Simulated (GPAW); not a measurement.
Planning a run of GPAW 26.7.0 on VBiO4 (Dreyerite). The input:

```python
import json
import numpy as np
from gpaw.mpi import world
from gpaw.response.g0w0 import G0W0

gw = G0W0('full.gpw',
    filename='gw',
    kpts=[0, 7],
    bands=(50, 54),
    ecut=30,
    nbands=65,
    integrate_gamma='WS',
    ppa=True,
    xc='rALDA',
    fxc_mode='GWG')
gw.calculate()
res = {mode: {k: v for k, v in r.items() if k != 'sigma_eskwn'}
       for mode, r in gw.all_results.items()}

if world.rank == 0:
    with open('result.json', 'w') as f:
        json.dump(res, f, default=lambda x: x.tolist())
```

```sh
mpirun -n 8 gpaw python run.py
```

The stored states that it reads are on a 4×4×4 mesh. The structure is tetragonal, space group I4_1/amd (No. 141). Conventional cell: a = 7.303 Å, b = 7.303 Å, c = 6.584 Å, α = 90.00°, β = 90.00°, γ = 90.00°. Nearest to V lie 4 O at 1.70 Å. Nearest to Bi lie 8 O at 2.41 to 2.55 Å. Nearest to O lie 1 V at 1.70 Å and 2 Bi at 2.41 to 2.55 Å. Farther neighbours and most contacts between anions are not listed.

**Question.** How long will it take on 8 MPI ranks of Intel Xeon Platinum 8259CL at 2.50GHz (Skylake/Cascade Lake), shared host, and how much memory?

It took 3.3 min; on shared hardware allow 100 s to 6.6 min. Peak host memory was 9.5 GiB.

The screening grows as filled bands × empty bands × pairs of k points, times the square of the screening basis for the matrix.

[Paths, hosts, dates, memory and timing lines, banners, echoed tables and standing remarks are left out of the program output.]

[Logs are printed without paths, hosts, clocks, repeated set-up lines and the standing remarks that a program may print on its own settings, such as how far it seeks lower states.]

[Runs of the session that timed out or met a known fault of the program may be left out.]

[Hosts, paths, dates, database ids (printed as entryN), source tags and the programs' standing remarks are cut or masked in the printed files.]
